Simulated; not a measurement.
# HfS2 (P-3m1): zone-centre modes against carrier density

Aim: how far do free carriers move the optical modes of HfS2 (P-3m1)?

Calculated with an electronic-structure code; DFT PBE+D3(BJ), scalar-relativistic, plane waves, PAW; PAW set soft_1.

Report form: the programs' logs are mostly left out.

### 1. The structure

The structure is trigonal, space group P-3m1 (No. 164). Conventional cell: a = 3.640 Å, b = 3.640 Å, c = 6.056 Å, α = 90.00°, β = 90.00°, γ = 120.00°. Nearest to S lie 3 Hf at 2.54 Å. Nearest to Hf lie 6 S at 2.54 Å. Farther neighbours and most contacts between anions are not listed.

Coordinates:

```cif
data_structure
_symmetry_space_group_name_H-M 'P-3m1'
_symmetry_Int_Tables_number 164
_cell_length_a 3.6397
_cell_length_b 3.6397
_cell_length_c 6.0556
_cell_angle_alpha 90.000
_cell_angle_beta 90.000
_cell_angle_gamma 120.000
_cell_volume 69.47
loop_
_atom_site_label
_atom_site_type_symbol
_atom_site_symmetry_multiplicity
_atom_site_Wyckoff_symbol
_atom_site_fract_x
_atom_site_fract_y
_atom_site_fract_z
_atom_site_occupancy
S1 S 2 d 0.66667 0.33333 0.76395 1
Hf1 Hf 1 a 0.00000 0.00000 0.00000 1
```

### 2. Relaxation

Harmonic phonons are second derivatives at a point where the forces vanish, and they are wanted at zero stress, so atoms and cell are relaxed first.

File input.yaml:

```yaml
crystal:
  lattice:
    - [3.63966418, 0.0, 0.0]
    - [-1.81983209, 3.1520416411, 0.0]
    - [0.0, 0.0, 6.05556247]
  atoms:
    - { symbol: S, position: [0.66666667, 0.33333333, 0.76395205] }
    - { symbol: S, position: [0.33333333, 0.66666667, 0.23604795] }
    - { symbol: Hf, position: [0.0, 0.0, 0.0] }
kpoints:
  mp_grid: { grid: [9, 9, 6] }
hamiltonian:
  xc: pbe
  dispersion: d3bj
  pseudopotentials: { kind: paw, paw: { folder: soft_1 } }
scf:
  occupations: { method: gaussian, width: 0.02 }
output:
  forces: true
  stress: true
  eigenvalues: true
relax:
  adjacent_minimum: "off"
  f_tol: 0.005
  max_steps: 80
  cell: { stress_tol: 0.05 }
```

Started as:

```
$ dft run input.yaml --threads 8 --pin off --max-ram 16384MiB --backend cpu --events-out ev --progress --plain --runs-dir out
```

Wall time 7.7 s (8 threads of Arm Neoverse V2, shared host); peak memory 0.47 GiB.

Step by step:

| step | energy less that of the first step (eV) | largest force component (eV/Å) | pressure (GPa) | volume (Å³) |
| --- | --- | --- | --- | --- |
| 1 | 0.0000 | 0.2308 | -0.51 | 69.47 |
| 2 | 0.0080 | 0.4973 | -0.52 | 63.67 |
| 3 | -0.0209 | 0.0385 | -0.48 | 67.25 |
| 4 | -0.0287 | 0.0230 | -0.04 | 65.15 |
| 5 | -0.0290 | 0.0045 | -0.08 | 65.08 |
| 6 | -0.0290 | 0.0236 | 0.16 | 64.93 |
| 7 | -0.0291 | 0.0005 | -0.01 | 65.01 |
| 8* | -0.0283 | 0.0010 | -0.02 | 65.01 |

Relaxation steps marked * repeat the geometry before them on a plane-wave basis chosen anew for their cell, so energy and pressure can jump there. Relaxation steps 2, 6 were tried and not accepted.

The run keeps the 12 symmetry operations that it works with, so distortions that break them were not tested.

```
conventional cell, symmetrised  before  after  change
                         a (Å)   3.640  3.606  -0.9 %
                         b (Å)   3.640  3.606  -0.9 %
                         c (Å)   6.056  5.771  -4.7 %
              volume (Å³/atom)   23.16  21.67  -6.4 %
```

The atoms that moved most (Å, as changes of fractional coordinates times the final cell):

| atom | dx | dy | dz | length |
| --- | --- | --- | --- | --- |
| S2 | 0.000 | 0.000 | 0.094 | 0.094 |
| S1 | 0.000 | 0.000 | -0.094 | 0.094 |

Final coordinates:

```xyz
3
Lattice="3.6065 0.0000 0.0000 -1.8032 3.1233 0.0000 0.0000 0.0000 5.7712" Properties=species:S:1:pos:R:3 pbc="T T T"
S     1.8032    1.0411    4.3150
S     0.0000    2.0822    1.4562
Hf    0.0000    0.0000    0.0000
```

This step gave:

- pressure: -0.01778 GPa
- gap on the k-mesh: 0.8865 eV
- volume per atom: 21.67 Å³

In this step the volume went from 23.16 to 21.67 Å³/atom.

### 3. Tight relaxation

Phonons need small forces and stress, so the relaxation is finished with tight tolerances on 9×9×6 k points.

input.yaml, the sections that differ from step 2:

```yaml
crystal:
  lattice:
    - [3.6064566762, 0.0, 0.0]
    - [-1.8032283381, 3.1232830992, 0.0]
    - [0.0, 0.0, 5.7711749936]
  atoms:
    - { symbol: S, position: [0.6666666667, 0.3333333333, 0.747681324] }
    - { symbol: S, position: [0.3333333333, 0.6666666667, 0.252318676] }
    - { symbol: Hf, position: [0.0, 0.0, 0.0] }
scf:
  occupations: { method: fixed }
relax:
  adjacent_minimum: "off"
  f_tol: 0.001
  max_steps: 60
  cell: { stress_tol: 0.01 }
# kpoints, hamiltonian, output: as in step 2
```

The job ended after 3.5 s (8 threads; peak memory 0.43 GiB).

Little changed from the start: no atom moved by 0.005 Å and no cell edge by 0.1 %.

Numbers from this step:

- pressure: 0.005560 GPa
- gap on the k-mesh: 0.8824 eV
- volume per atom: 21.65 Å³

The largest force component left is 0.69 meV/Å and the pressure is 0.006 GPa, within the tolerances set. The cell now holds 21.65 Å³/atom.

### 4. Relaxation of a member: no carriers

The cell of the neutral crystal is kept with no carriers. The bands are sampled on 26×26×12 points with Fermi-Dirac filling of 0.03 eV.

input.yaml, the sections that differ from step 3:

```yaml
crystal:
  lattice:
    - [3.6060426068, 0.0, 0.0]
    - [-1.8030213034, 3.1229245046, 0.0]
    - [0.0, 0.0, 5.7679269925]
  atoms:
    - { symbol: S, position: [0.6666666667, 0.3333333333, 0.7475242346] }
    - { symbol: S, position: [0.3333333333, 0.6666666667, 0.2524757654] }
    - { symbol: Hf, position: [0.0, 0.0, 0.0] }
kpoints:
  mp_grid: { grid: [26, 26, 12] }
scf:
  occupations: { method: fermi_dirac, width: 0.03 }
relax:
  adjacent_minimum: "off"
  f_tol: 0.001
  max_steps: 60
# hamiltonian, output: as in step 3
```

Elapsed: 27 s, on 8 threads; peak memory 1.1 GiB; 3.3 min of CPU time.

No atom moved by 0.005 Å in the relaxation.

The largest force component left is 0.0016 meV/Å.

### 5. Modes of this member: no carriers

The force constants come from the linear response of the density to a displacement.

The zone-centre modes follow for no carriers.

input.yaml, the sections that differ from step 4:

```yaml
crystal:
  lattice:
    - [3.6060426068, 0.0, 0.0]
    - [-1.8030213034, 3.1229245046, 0.0]
    - [0.0, 0.0, 5.7679269925]
  atoms:
    - { symbol: S, position: [0.6666666667, 0.3333333333, 0.7474983083] }
    - { symbol: S, position: [0.3333333333, 0.6666666667, 0.2525016917] }
    - { symbol: Hf, position: [0.0, 0.0, 0.0] }
output:
  eigenvalues: true
phonons:
  method: dfpt
# kpoints, hamiltonian, scf: as in step 4
# relax: removed
```

Elapsed: 3.7 min, on 8 threads; peak memory 7.9 GiB; 26 min of CPU time.

Numbers from this step:

```
sum-rule residual before enforcement                    : 6.16e-5 eV/Å²
point group                                             : -3m
highest optical mode at the zone centre (no LO-TO term) : 331.0 cm⁻¹
lowest optical zone-centre mode                         : 151.3 cm⁻¹
```

Without the LO-TO term. Patterns of degenerate modes are one choice out of their space. Modes at Γ, with each element's share of the kinetic energy:

| mode | frequency (cm⁻¹) | symmetry | S % | Hf % |
| --- | --- | --- | --- | --- |
| 1 | 0.0 | acoustic | 26 | 74 |
| 2 | 0.0 | acoustic | 26 | 74 |
| 3 | 0.0 | acoustic | 26 | 74 |
| 4 | 151.3 | Eu | 74 | 26 |
| 5 | 151.3 | Eu | 74 | 26 |
| 6 | 257.2 | Eg | 100 | 0 |
| 7 | 257.2 | Eg | 100 | 0 |
| 8 | 304.4 | A2u | 74 | 26 |
| 9 | 331.0 | A1g | 100 | 0 |

Displacements in mode 4 (151.3 cm⁻¹), the largest set to 1:
```
S1   0.00  1.00  0.00
S2   0.00  1.00  0.00
Hf3  0.00 -0.36  0.00
```

Displacements in mode 9 (331.0 cm⁻¹), the largest set to 1:
```
S1   0.00  0.00 -1.00
S2   0.00  0.00  1.00
Hf3  0.00  0.00  0.00
```

Without the LO-TO term the lowest optical mode is real, 151 cm⁻¹, and the highest lies at 331.0 cm⁻¹.

### 6. Relaxation of a member: 15 × 10²⁰ electrons per cm³

The cell of the neutral crystal is kept with 15 × 10²⁰ electrons per cm³, balanced by a uniform background. The bands are sampled on 26×26×12 points with Fermi-Dirac filling of 0.03 eV.

input.yaml, the sections that differ from step 5:

```yaml
crystal:
  lattice:
    - [3.6060426068, 0.0, 0.0]
    - [-1.8030213034, 3.1229245046, 0.0]
    - [0.0, 0.0, 5.7679269925]
  atoms:
    - { symbol: S, position: [0.6666666667, 0.3333333333, 0.7475242346] }
    - { symbol: S, position: [0.3333333333, 0.6666666667, 0.2524757654] }
    - { symbol: Hf, position: [0.0, 0.0, 0.0] }
total_charge: -0.097432
output:
  forces: true
  stress: true
  eigenvalues: true
relax:
  adjacent_minimum: "off"
  f_tol: 0.001
  max_steps: 60
# kpoints, hamiltonian, scf: as in step 5
# phonons: removed
```

Elapsed: 29 s, on 8 threads; peak memory 1.1 GiB.

Hardly anything moved in the relaxation; the energy changed by under 0.2 meV an atom.

The largest force component left is 0.45 meV/Å.

### 7. Zone-centre modes of the member: 15 × 10²⁰ electrons per cm³

The zone-centre modes follow for 15 × 10²⁰ electrons per cm³.

input.yaml, the sections that differ from step 6:

```yaml
crystal:
  lattice:
    - [3.6060426068, 0.0, 0.0]
    - [-1.8030213034, 3.1229245046, 0.0]
    - [0.0, 0.0, 5.7679269925]
  atoms:
    - { symbol: S, position: [0.6666666667, 0.3333333333, 0.7466905954] }
    - { symbol: S, position: [0.3333333333, 0.6666666667, 0.2533094046] }
    - { symbol: Hf, position: [0.0, 0.0, 0.0] }
output:
  eigenvalues: true
phonons:
  method: dfpt
# total_charge, kpoints, hamiltonian, scf: as in step 6
# relax: removed
```

The job ended after 4.1 min (8 threads; peak memory 8 GiB).

Numbers from this step:

```
sum-rule residual before enforcement                    : 1.06e-4 eV/Å²
highest optical mode at the zone centre (no LO-TO term) : 332.5 cm⁻¹
lowest optical zone-centre mode                         : 168.1 cm⁻¹
```

Without the LO-TO term. Patterns of degenerate modes are one choice out of their space. The modes at Γ (shares of kinetic energy by element, %):

```csv
mode,frequency (cm⁻¹),symmetry,S %,Hf %
1,0.0,acoustic,26,74
2,0.0,acoustic,26,74
3,0.0,acoustic,26,74
4,168.1,Eu,74,26
5,168.1,Eu,74,26
6,250.2,Eg,100,0
7,250.2,Eg,100,0
8,308.6,A2u,74,26
9,332.5,A1g,100,0
```

Without the LO-TO term the lowest optical mode is real, 168 cm⁻¹, and the highest lies at 332.5 cm⁻¹.

Between step 5 and this run (carriers 15 × 10²⁰ cm⁻³) the value for the lowest optical zone-centre mode moves from 151 cm⁻¹ to 168 cm⁻¹ (+11 %).

### 8. A check on a coarser mesh: 2 × 10²⁰ electrons per cm³

To see what the mesh is worth, the run for 2 × 10²⁰ electrons per cm³ is repeated on 21×21×10 points.

input.yaml, the sections that differ from step 7:

```yaml
crystal:
  lattice:
    - [3.6060426068, 0.0, 0.0]
    - [-1.8030213034, 3.1229245046, 0.0]
    - [0.0, 0.0, 5.7679269925]
  atoms:
    - { symbol: S, position: [0.6666666667, 0.3333333333, 0.7473841464] }
    - { symbol: S, position: [0.3333333333, 0.6666666667, 0.2526158536] }
    - { symbol: Hf, position: [0.0, 0.0, 0.0] }
total_charge: -0.012991
kpoints:
  mp_grid: { grid: [21, 21, 10] }
# hamiltonian, scf, output, phonons: as in step 7
```

It took 2.3 min on 8 threads; peak memory 4.6 GiB; 16 min of CPU time.

This step gave:

```yaml
sum_rule_residual_before_enforcement: 4.10e-5 eV/Å²
highest_optical_mode_at_the_zone_centre_no_lo_to_term: 331.2 cm⁻¹
lowest_optical_zone_centre_mode: 154.0 cm⁻¹
```

The highest mode comes at 331.2 cm⁻¹, against 331.2 cm⁻¹ on 26×26×12 points.

### 9. A check on a coarser mesh: 10 × 10²⁰ electrons per cm³

To see what the mesh is worth, the run for 10 × 10²⁰ electrons per cm³ is repeated on 21×21×10 points.

input.yaml, the sections that differ from step 8:

```yaml
crystal:
  lattice:
    - [3.6060426068, 0.0, 0.0]
    - [-1.8030213034, 3.1229245046, 0.0]
    - [0.0, 0.0, 5.7679269925]
  atoms:
    - { symbol: S, position: [0.6666666667, 0.3333333333, 0.7469496735] }
    - { symbol: S, position: [0.3333333333, 0.6666666667, 0.2530503265] }
    - { symbol: Hf, position: [0.0, 0.0, 0.0] }
total_charge: -0.064955
# kpoints, hamiltonian, scf, output, phonons: as in step 8
```

Wall time 2.2 min (8 threads); peak memory 4.6 GiB; 16 min of CPU time.

Numbers from this step:

```
sum-rule residual before enforcement                    : 9.04e-5 eV/Å²
highest optical mode at the zone centre (no LO-TO term) : 332.0 cm⁻¹
lowest optical zone-centre mode                         : 163.2 cm⁻¹
```

The highest mode comes at 332.0 cm⁻¹, against 332.0 cm⁻¹ on 26×26×12 points.

### 10. All members side by side

The members are set side by side, also those not shown above.

Electrons count positive and holes negative; without the LO-TO term; modes are tracked from the neutral crystal by their patterns, and those within 0.3 cm⁻¹ of each other stand once; the cell of the neutral crystal is kept and the atoms are relaxed where symmetry leaves them free; all runs use 26×26×12 k points and Fermi-Dirac smearing of 0.03 eV. Optical modes along the series:

```
carriers (10²⁰ cm⁻³)  mode 4 Eu (cm⁻¹)  mode 6 Eg (cm⁻¹)  mode 8 A2u (cm⁻¹)  mode 9 A1g (cm⁻¹)
                   0             151.3             257.2              304.4                331
                   1             152.7             255.8              304.7              331.1
                   2               154             254.9              305.1              331.2
                   4             156.5             253.6              305.7              331.4
                   6             158.9             252.6              306.3              331.6
                  10             163.2             251.3              307.4                332
                  15             168.1             250.2              308.6              332.5
```

### 11. Results

- members: 7
- mode that changes most, in cm⁻¹: mode 4 Eu
- its frequency without carriers: 151.28 cm⁻¹
- its frequency at 15 × 10²⁰ cm⁻³: 168.12 cm⁻¹

In words: At 15 × 10²⁰ electrons per cm³ the largest change in cm⁻¹ is that of mode 4 Eu, +16.84 cm⁻¹ from 151.28 cm⁻¹. At 2 and 10 × 10²⁰ cm⁻³ the coarser mesh moves the optical modes by up to 0.26 cm⁻¹, a measure of the error left by the mesh there. The response is adiabatic: the carriers follow the ions at once. Where they cannot, as for a zone-centre mode faster than their scattering, measured shifts differ, and line shapes are not given here. The background stands for dopants without their size, scattering or local bonds, and the cell is that of the neutral crystal, although carriers also change the volume at rest, which would shift the modes as well. In a polar crystal the carriers also screen the field of the longitudinal modes, often the largest effect; only modes without that field are treated here. These are harmonic frequencies of a static lattice, with warm electrons: anharmonic shifts, linewidths and thermal expansion are left out. Spin-orbit coupling is left out, which can matter for the heavy elements here. In the phonons the program holds the C6 weights of the dispersion term fixed, leaving out their change with coordination. Only the zone centre was solved, so an instability at another wavevector cannot show here.

[Logs are printed without paths, hosts, clocks, repeated set-up lines and the standing remarks that a program may print on its own settings, such as how far it seeks lower states.]

[Hosts, paths, dates, database ids (printed as entryN), source tags and the programs' standing remarks are cut or masked in the printed files.]
